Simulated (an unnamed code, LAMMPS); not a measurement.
# Glassy 63GeO2-37SiO2 (mol %) (105 atoms): where an added charge goes

Aim: add and remove one electron in glassy 63GeO2-37SiO2 (mol %) (105 atoms), with atoms held and relaxed, and read trapping energy and localisation.

Main program and level: unnamed code; Kohn-Sham DFT, PBE, PAW (set soft_1), plane waves.

**1. Starting point**

The cell holds 105 atoms: 22 Ge, 13 Si and 70 O. Its edges and angles: a = 11.890 Å, b = 11.890 Å, c = 11.890 Å, α = 90.0°, β = 90.0°, γ = 90.0°. 105 atoms (22 Ge, 13 Si, 70 O) placed at random at 3.15 g/cm³, melted at 4000 K for 10 ps at fixed volume with the Morse and Coulomb pair potential with partial charges (Pedone, Malavasi, Menziani, Cormack and Segre, J. Phys. Chem. B 110, 11780 (2006)). Quenched from 4000 K to 300 K at 25 K/ps and fixed volume, held 10 ps at zero pressure, then minimised at fixed cell.

Limits known from the start: The quench rate of 25 K/ps is many orders above laboratory rates, so the cell is likely richer in defects and strain than a real sample. The starting topology of bonds comes from the classical model, and needn't be the one that DFT or experiment would give. Sampling is at Γ alone, for a cell whose shortest periodic width is 12 Å.

**2. Single point at the start**

The forces at the start show how far the geometry lies from a minimum of this functional.

Contents of input.yaml:

```yaml
crystal:
  lattice:
    - [11.88987, 0.0, 0.0]
    - [0.0, 11.88987, 0.0]
    - [0.0, 0.0, 11.88987]
  atoms:
    - { symbol: Ge, position: [0.71468, 0.35353, 0.48032] }
    - { symbol: Ge, position: [0.25098, 0.71189, 0.85715] }
    - { symbol: Ge, position: [0.21826, 0.93356, 0.67868] }
    - { symbol: Ge, position: [0.10689, 0.58996, 0.07007] }
    - { symbol: Ge, position: [0.2066, 0.19419, 0.63109] }
    - { symbol: Ge, position: [0.24558, 0.52322, 0.29262] }
    - { symbol: Ge, position: [0.39926, 0.10257, 0.44334] }
    - { symbol: Ge, position: [0.65266, 0.68105, 0.35857] }
    - { symbol: Ge, position: [0.11113, 0.06733, 0.29203] }
    - { symbol: Ge, position: [0.89901, 0.69008, 0.21685] }
    - { symbol: Ge, position: [0.65543, 0.6937, 0.63568] }
    - { symbol: Ge, position: [0.06374, 0.64645, 0.45148] }
    - { symbol: Ge, position: [0.28898, 0.44211, 0.74737] }
    - { symbol: Ge, position: [0.43043, 0.85432, 0.29408] }
    - { symbol: Ge, position: [0.57884, 0.96784, 0.61654] }
    - { symbol: Ge, position: [0.82883, 0.65596, 0.86695] }
    - { symbol: Ge, position: [0.05801, 0.3339, 0.34112] }
    - { symbol: Ge, position: [0.88816, 0.9338, 0.87553] }
    - { symbol: Ge, position: [0.40194, 0.90101, 0.01318] }
    - { symbol: Ge, position: [0.62195, 0.03638, 0.88787] }
    - { symbol: Ge, position: [0.67388, 0.31312, 0.87109] }
    - { symbol: Ge, position: [0.94042, 0.39132, 0.83124] }
    - { symbol: Si, position: [0.74448, 0.11944, 0.21482] }
    - { symbol: Si, position: [0.98667, 0.04893, 0.64043] }
    - { symbol: Si, position: [0.16974, 0.34273, 0.96652] }
    - { symbol: Si, position: [0.94828, 0.44927, 0.56966] }
    - { symbol: Si, position: [0.7809, 0.08725, 0.48118] }
    - { symbol: Si, position: [0.91706, 0.95501, 0.13047] }
    - { symbol: Si, position: [0.21911, 0.8577, 0.43927] }
    - { symbol: Si, position: [0.8195, 0.36513, 0.22154] }
    - { symbol: Si, position: [0.51548, 0.49143, 0.24019] }
    - { symbol: Si, position: [0.6796, 0.51863, 0.05104] }
    - { symbol: Si, position: [0.28806, 0.13591, 0.09181] }
    - { symbol: Si, position: [0.54772, 0.43997, 0.65558] }
    - { symbol: Si, position: [0.50099, 0.22469, 0.22817] }
    - { symbol: O, position: [0.61224, 0.14724, 0.20948] }
    - { symbol: O, position: [0.31449, 0.02048, 0.02344] }
    - { symbol: O, position: [0.08239, 0.95421, 0.631] }
    - { symbol: O, position: [0.21838, 0.82355, 0.76949] }
    - { symbol: O, position: [0.05321, 0.33011, 0.89629] }
    - { symbol: O, position: [0.96973, 0.40409, 0.6915] }
    - { symbol: O, position: [0.89088, 0.78732, 0.87346] }
    - { symbol: O, position: [0.76999, 0.45779, 0.13807] }
    - { symbol: O, position: [0.81532, 0.43616, 0.54484] }
    - { symbol: O, position: [0.75028, 0.97125, 0.89588] }
    - { symbol: O, position: [0.95367, 0.96455, 0.00091] }
    - { symbol: O, position: [0.63336, 0.18022, 0.90957] }
    - { symbol: O, position: [0.25092, 0.07316, 0.71] }
    - { symbol: O, position: [0.12159, 0.77397, 0.47221] }
    - { symbol: O, position: [0.81805, 0.32014, 0.85481] }
    - { symbol: O, position: [0.42056, 0.8621, 0.15138] }
    - { symbol: O, position: [0.69676, 0.69049, 0.4958] }
    - { symbol: O, position: [0.2824, 0.89569, 0.55403] }
    - { symbol: O, position: [0.27968, 0.16015, 0.50702] }
    - { symbol: O, position: [0.80267, 0.23751, 0.17737] }
    - { symbol: O, position: [0.18744, 0.60676, 0.18928] }
    - { symbol: O, position: [0.13723, 0.45026, 0.04315] }
    - { symbol: O, position: [0.16444, 0.96585, 0.37868] }
    - { symbol: O, position: [0.5873, 0.38726, 0.53665] }
    - { symbol: O, position: [0.06465, 0.19146, 0.34643] }
    - { symbol: O, position: [0.45723, 0.20196, 0.35518] }
    - { symbol: O, position: [0.61858, 0.36812, 0.74866] }
    - { symbol: O, position: [0.58463, 0.55394, 0.33809] }
    - { symbol: O, position: [0.97666, 0.65708, 0.33603] }
    - { symbol: O, position: [0.18316, 0.57106, 0.4145] }
    - { symbol: O, position: [0.00459, 0.01538, 0.21149] }
    - { symbol: O, position: [0.26491, 0.38704, 0.87985] }
    - { symbol: O, position: [0.7451, 0.21517, 0.51376] }
    - { symbol: O, position: [0.90836, 0.82728, 0.17126] }
    - { symbol: O, position: [0.40558, 0.19034, 0.13832] }
    - { symbol: O, position: [0.42019, 0.43189, 0.69106] }
    - { symbol: O, position: [0.77672, 0.09051, 0.34561] }
    - { symbol: O, position: [0.75166, 0.67578, 0.7434] }
    - { symbol: O, position: [0.91025, 0.53327, 0.86286] }
    - { symbol: O, position: [0.73731, 0.61795, 0.97792] }
    - { symbol: O, position: [0.69361, 0.9991, 0.53273] }
    - { symbol: O, position: [0.89909, 0.05747, 0.53939] }
    - { symbol: O, position: [0.47896, 0.04858, 0.55065] }
    [... 21 atom lines left out ...]
    - { symbol: O, position: [0.64659, 0.41777, 0.96727] }
    - { symbol: O, position: [0.75058, 0.36519, 0.34043] }
    - { symbol: O, position: [0.57844, 0.57216, 0.65284] }
    - { symbol: O, position: [0.92785, 0.01262, 0.75915] }
    - { symbol: O, position: [0.59066, 0.02401, 0.7474] }
    - { symbol: O, position: [0.26793, 0.58702, 0.77716] }
kpoints:
  mp_grid: { grid: [1, 1, 1] }
hamiltonian:
  xc: pbe
  pseudopotentials: { kind: paw, paw: { folder: soft_1 } }
scf:
  occupations: { method: fermi_dirac, width: 0.05 }
output:
  forces: true
```

On the command line:

```bash
$ dft run input.yaml --threads 4 --pin off --max-ram 8192MiB --backend cpu --events-out ev --progress --plain --runs-dir out
```

Numbers of over 12 decimals in the logs are rounded to 6 here.

Output:

```text
[...]
Pseudopotentials: kind: paw
Pseudopotential: Ge, paw, valence charge 14, recommended cutoff 420 eV (normal), soft_1/Ge.paw
Pseudopotential: Si, paw, valence charge 4, recommended cutoff 420 eV (normal), soft_1/Si.paw
Pseudopotential: O, paw, valence charge 6, recommended cutoff 420 eV (normal), soft_1/O.paw
[...]
Crystal: 105 atoms, lattice volume = 1680.859 Å³
Basis set: ecut = 420 eV, 32795 PW (Γ), exchange–correlation on 160×160×160 points (8 copies of the dense FFT grid, shifted against one another)
Bands: 495, of which v1, the nominal top of the filled ones, is band 390 counted from 1 (389 counted from 0)
Symmetry: 1 space group operations
Space group: P1 (ITA 1), of the structure as read, at distance tolerance 1.2e-4 Å
k-points: 1
[...]
Initial density: superposition of atomic densities (chi_scale 0.1, normalization cell, long waves kept (reshape's long-wave potential 0.68 eV rms))
Initial wavefunctions: pseudopotential atomic-orbital guess
[...]
SCF iter   1: F=—  HF=-142546.354298 eV  |F-HF|=—  |Δ(HF+E_count)|=         —  Δρ=1.09e-1  dr2=1.56e2  ethr=3.10e-3  ⟨swp⟩=5.0  Hψ=1882  notcnv=0  defer=68
preconditioner: auto → Resta (q_TF=auto, 2.401 Å⁻¹)  ε∞=2.4  [insulator: Δε(μ)=2.541 eV  Ē_g=21.346 eV  σ=0.050 eV  W_gap=1.00  n_scr=388 (ndim 8)  ℏωp=25.3 eV  f_vac=0.206  D(μ)=0.00/eV (n_scr^D=0)  ε∞_Penn≈2.4]
SCF iter   2: F=—  HF=-142503.393983 eV  |F-HF|=—  |Δ(HF+E_count)|=    4.30e1  Δρ=4.24e-2  dr2=1.44e1  ethr=3.10e-3  ⟨swp⟩=3.0  Hψ=1353  notcnv=0  defer=100
SCF iter   3: F=—  HF=-142500.513119 eV  |F-HF|=—  |Δ(HF+E_count)|=    2.88e0  Δρ=1.77e-2  dr2=3.64e0  ethr=1.84e-3  ⟨swp⟩=2.0  Hψ=525  notcnv=0  defer=57
automatic band count: iteration 3 solves 452 bands in place of 495: the levels show a gap, and the empty bands left out lie too high to hold charge; the band table lists the bands solved (type scf.n_extra_bands for more)
SCF iter   4: F=—  HF=-142500.010055 eV  |F-HF|=—  |Δ(HF+E_count)|=   5.03e-1  Δρ=3.42e-3  dr2=1.66e-1  ethr=4.66e-4  ⟨swp⟩=3.0  Hψ=743  notcnv=0  defer=57
SCF iter   5: F=—  HF=-142499.972800 eV  |F-HF|=—  |Δ(HF+E_count)|=   3.73e-2  Δρ=1.47e-3  dr2=3.46e-2  ethr=2.12e-5  ⟨swp⟩=2.0  Hψ=915  notcnv=0  defer=57
[...]
SCF iter  11: F=—  HF=-142500.003052 eV  |F-HF|=—  |Δ(HF+E_count)|=   2.73e-7  Δρ=7.23e-6  dr2=6.74e-7  ethr=1.75e-10  ⟨swp⟩=2.0  Hψ=763  notcnv=0  defer=57
SCF iter  12: F=-142500.003052 eV  HF=-142500.003052 eV  |F-HF|=1.57e-8  |Δ(HF+E_count)|=   1.04e-7  Δρ=1.31e-6  dr2=3.02e-8  ethr=1.28e-11  ⟨swp⟩=3.0  Hψ=1786  notcnv=0
SCF 1 converged in 12 iterations: F = -142500.003052 eV  dr2 = 3.02e-8
[...]
SCF converged after 12 iterations
Free energy (F): -142500.003052 eV
Harris-Foulkes:  -142500.003052 eV  (|F-HF|=1.57e-8)
Internal energy: -142500.003052 eV  (E = F + TS)
E sigma→0 (E₀):  -142500.003052 eV
Fermi energy:    3.189356 eV
--- Per-component energies (eV) ---
[...]
Σ components = -142500.003052   (vs F -142500.003052, Δ=0.00e0)
--- Forces (eV/Å), atoms counted from 1 ---
  atom   1  Ge     1.69029438    -0.69893441    -0.41286712
  atom   2  Ge     0.26800916    -0.27383499     0.45478526
  atom   3  Ge    -0.74259993     1.48299020    -0.92796001
  atom   4  Ge     0.79830578    -0.84961312     0.57199920
[...]
atom 105  O      0.17709915     0.52876902    -0.88018853
  max |Σ_I F_I| component: 1.16e-4 eV/Å
```

Run time: 31 s. Hardware: 4 threads of Arm Neoverse V1, shared host; peak memory 2.4 GiB; 1.8 min of CPU time.

Reading the cycles: dr2 is the Hartree energy of the density residual (eV), the measure of convergence; HF is the Harris–Foulkes estimate of the energy, which meets the free energy F at convergence.

The r.m.s. force at the start is 0.77 eV/Å.

**3. Relaxation**

The atoms are relaxed in the fixed cell, aiming at the force tolerance of the input.

Contents of input.yaml:

```yaml
crystal:
  lattice:
    - [11.88987, 0.0, 0.0]
    - [0.0, 11.88987, 0.0]
    - [0.0, 0.0, 11.88987]
  atoms:
    [... the 105 atom lines of step 2 ...]
kpoints:
  mp_grid: { grid: [1, 1, 1] }
hamiltonian:
  xc: pbe
  pseudopotentials: { kind: paw, paw: { folder: soft_1 } }
scf:
  occupations: { method: fermi_dirac, width: 0.05 }
output:
  forces: true
relax:
  f_tol: 0.05
  max_steps: 120
```

Output:

```text
[...]
Crystal: 105 atoms, lattice volume = 1680.859 Å³
Basis set: ecut = 420 eV, 32795 PW (Γ), exchange–correlation on 160×160×160 points (8 copies of the dense FFT grid, shifted against one another)
Bands: 495, of which v1, the nominal top of the filled ones, is band 390 counted from 1 (389 counted from 0)
Symmetry: 1 space group operations
[...]
k-points: 1
[...]
SCF iter   1: F=—  HF=-142546.354297 eV  |F-HF|=—  |Δ(HF+E_count)|=         —  Δρ=1.09e-1  dr2=1.56e2  ethr=3.10e-3  ⟨swp⟩=5.0  Hψ=1882  notcnv=0  defer=68
[...]
SCF iter   8: F=—  HF=-142500.003048 eV  |F-HF|=—  |Δ(HF+E_count)|=   2.79e-4  Δρ=8.46e-5  dr2=1.03e-4  ethr=8.02e-8  ⟨swp⟩=2.0  Hψ=674  notcnv=0  defer=100
SCF iter   9: F=-142500.003037 eV  HF=-142500.003056 eV  |F-HF|=1.97e-5  |Δ(HF+E_count)|=   8.47e-6  Δρ=4.45e-5  dr2=2.72e-5  ethr=8.01e-9  ⟨swp⟩=3.0  Hψ=1613  notcnv=0
SCF 1 converged in 9 iterations: F = -142500.003037 eV  dr2 = 2.72e-5
[...]
relax step   1: F+E_penalty+E_count = -142500.00303681 eV  Δ(F+E_penalty+E_count) = +0.000e0 eV  max|allowed force component| = 2.267e0 eV/Å  Δτ_max = 0.0000 Å  (9 SCF iters, dr2 threshold 6.25e-5 eV, accepted)
[...]
relax step   2: F+E_penalty+E_count = -142503.20224737 eV  Δ(F+E_penalty+E_count) = -3.199e0 eV  max|allowed force component| = 1.644e0 eV/Å  Δτ_max = 0.1448 Å  (7 SCF iters, dr2 threshold 1.00e-4 eV, accepted)
[...]
relax step   3: F+E_penalty+E_count = -142506.44553046 eV  Δ(F+E_penalty+E_count) = -3.243e0 eV  max|allowed force component| = 8.129e-1 eV/Å  Δτ_max = 0.1948 Å  (7 SCF iters, dr2 threshold 1.00e-4 eV, accepted)
relax step   4: F+E_penalty+E_count = -142506.99952987 eV  Δ(F+E_penalty+E_count) = -5.540e-1 eV  max|allowed force component| = 1.884e-1 eV/Å  Δτ_max = 0.2000 Å  (7 SCF iters, dr2 threshold 1.00e-4 eV, accepted)
relax step   5: F+E_penalty+E_count = -142507.21710794 eV  Δ(F+E_penalty+E_count) = -2.176e-1 eV  max|allowed force component| = 1.391e-1 eV/Å  Δτ_max = 0.2000 Å  (10 SCF iters, accepted)
relax step   6: F+E_penalty+E_count = -142507.33211566 eV  Δ(F+E_penalty+E_count) = -1.150e-1 eV  max|allowed force component| = 1.005e-1 eV/Å  Δτ_max = 0.2000 Å  (10 SCF iters, accepted)
relax step   7: F+E_penalty+E_count = -142507.38061215 eV  Δ(F+E_penalty+E_count) = -4.850e-2 eV  max|allowed force component| = 1.230e-1 eV/Å  Δτ_max = 0.2000 Å  (8 SCF iters, dr2 threshold 5.28e-6 eV, accepted)
relax step   8: F+E_penalty+E_count = -142507.41233116 eV  Δ(F+E_penalty+E_count) = -3.172e-2 eV  max|allowed force component| = 1.071e-1 eV/Å  Δτ_max = 0.2000 Å  (7 SCF iters, dr2 threshold 7.91e-6 eV, accepted)
relax step   9: F+E_penalty+E_count = -142507.44863706 eV  Δ(F+E_penalty+E_count) = -3.631e-2 eV  max|allowed force component| = 4.307e-2 eV/Å  Δτ_max = 0.2000 Å  (7 SCF iters, dr2 threshold 8.69e-6 eV, accepted)
relax step  10: F+E_penalty+E_count = -142507.44863933 eV  Δ(F+E_penalty+E_count) = -2.265e-6 eV  max|allowed force component| = 4.304e-2 eV/Å  Δτ_max = 0.0000 Å  (5 SCF iters, accepted)
relax step  11: F+E_penalty+E_count = -142507.45200785 eV  Δ(F+E_penalty+E_count) = -3.369e-3 eV  max|allowed force component| = 1.741e-1 eV/Å  Δτ_max = 0.1384 Å  (9 SCF iters, accepted)
relax step  12: F+E_penalty+E_count = -142507.46163896 eV  Δ(F+E_penalty+E_count) = -9.631e-3 eV  max|allowed force component| = 1.075e-1 eV/Å  Δτ_max = 0.0459 Å  (6 SCF iters, dr2 threshold 3.03e-5 eV, accepted)
relax step  13: F+E_penalty+E_count = -142507.46309664 eV  Δ(F+E_penalty+E_count) = -1.458e-3 eV  max|allowed force component| = 1.470e-2 eV/Å  Δτ_max = 0.0087 Å  (6 SCF iters, dr2 threshold 4.40e-6 eV, accepted)
[...]
relax step  14: F+E_penalty+E_count = -142507.46309673 eV  Δ(F+E_penalty+E_count) = -9.092e-8 eV  max|allowed force component| = 1.479e-2 eV/Å  Δτ_max = 0.0000 Å  (3 SCF iters, accepted)
SCF converged after 3 iterations
Free energy (F): -142507.463097 eV
[...]
Internal energy: -142507.463097 eV  (E = F + TS)
E sigma→0 (E₀):  -142507.463097 eV
Fermi energy:    3.010995 eV
[...]
Σ components = -142507.463097   (vs F -142507.463097, Δ=0.00e0)
--- Forces (eV/Å), atoms counted from 1 ---
  atom   1  Ge     0.00074402    -0.00198923    -0.00269398
  atom   2  Ge    -0.00577718    -0.00594552    -0.00542035
  atom   3  Ge     0.00224847     0.00389284    -0.00303386
  atom   4  Ge    -0.00722736    -0.00258209    -0.00233648
[...]
atom 105  O     -0.00007687     0.00377923     0.00141030
  max |Σ_I F_I| component: 1.20e-4 eV/Å
--- Relaxed structure (14 steps of the walk, 14 accepted, 0 SCFs on fresh bases) ---
  F+E_penalty+E_count = -142507.46309673 eV   max|allowed force component| = 1.479e-2 eV/Å
  atoms:
    - { symbol: Ge, position: [0.726220, 0.356389, 0.488433] }
    - { symbol: Ge, position: [0.256927, 0.702729, 0.858194] }
    - { symbol: Ge, position: [0.210697, 0.919646, 0.669812] }
    - { symbol: Ge, position: [0.095730, 0.595917, 0.066534] }
[...]
- { symbol: O, position: [0.295811, 0.580920, 0.772373] }
```

It took 4.7 min on 4 threads; peak memory 2.4 GiB.

The relaxation converged after 14 steps, 7.46 eV below its start, with a largest force component of 0.015 eV/Å.

[end of part 1 of 4]

[Logs are printed without paths, hosts, clocks, repeated set-up lines and the standing remarks that a program may print on its own settings, such as how far it seeks lower states.]

[Hosts, paths, dates, database ids (printed as entryN), source tags and the programs' standing remarks are cut or masked in the printed files.]
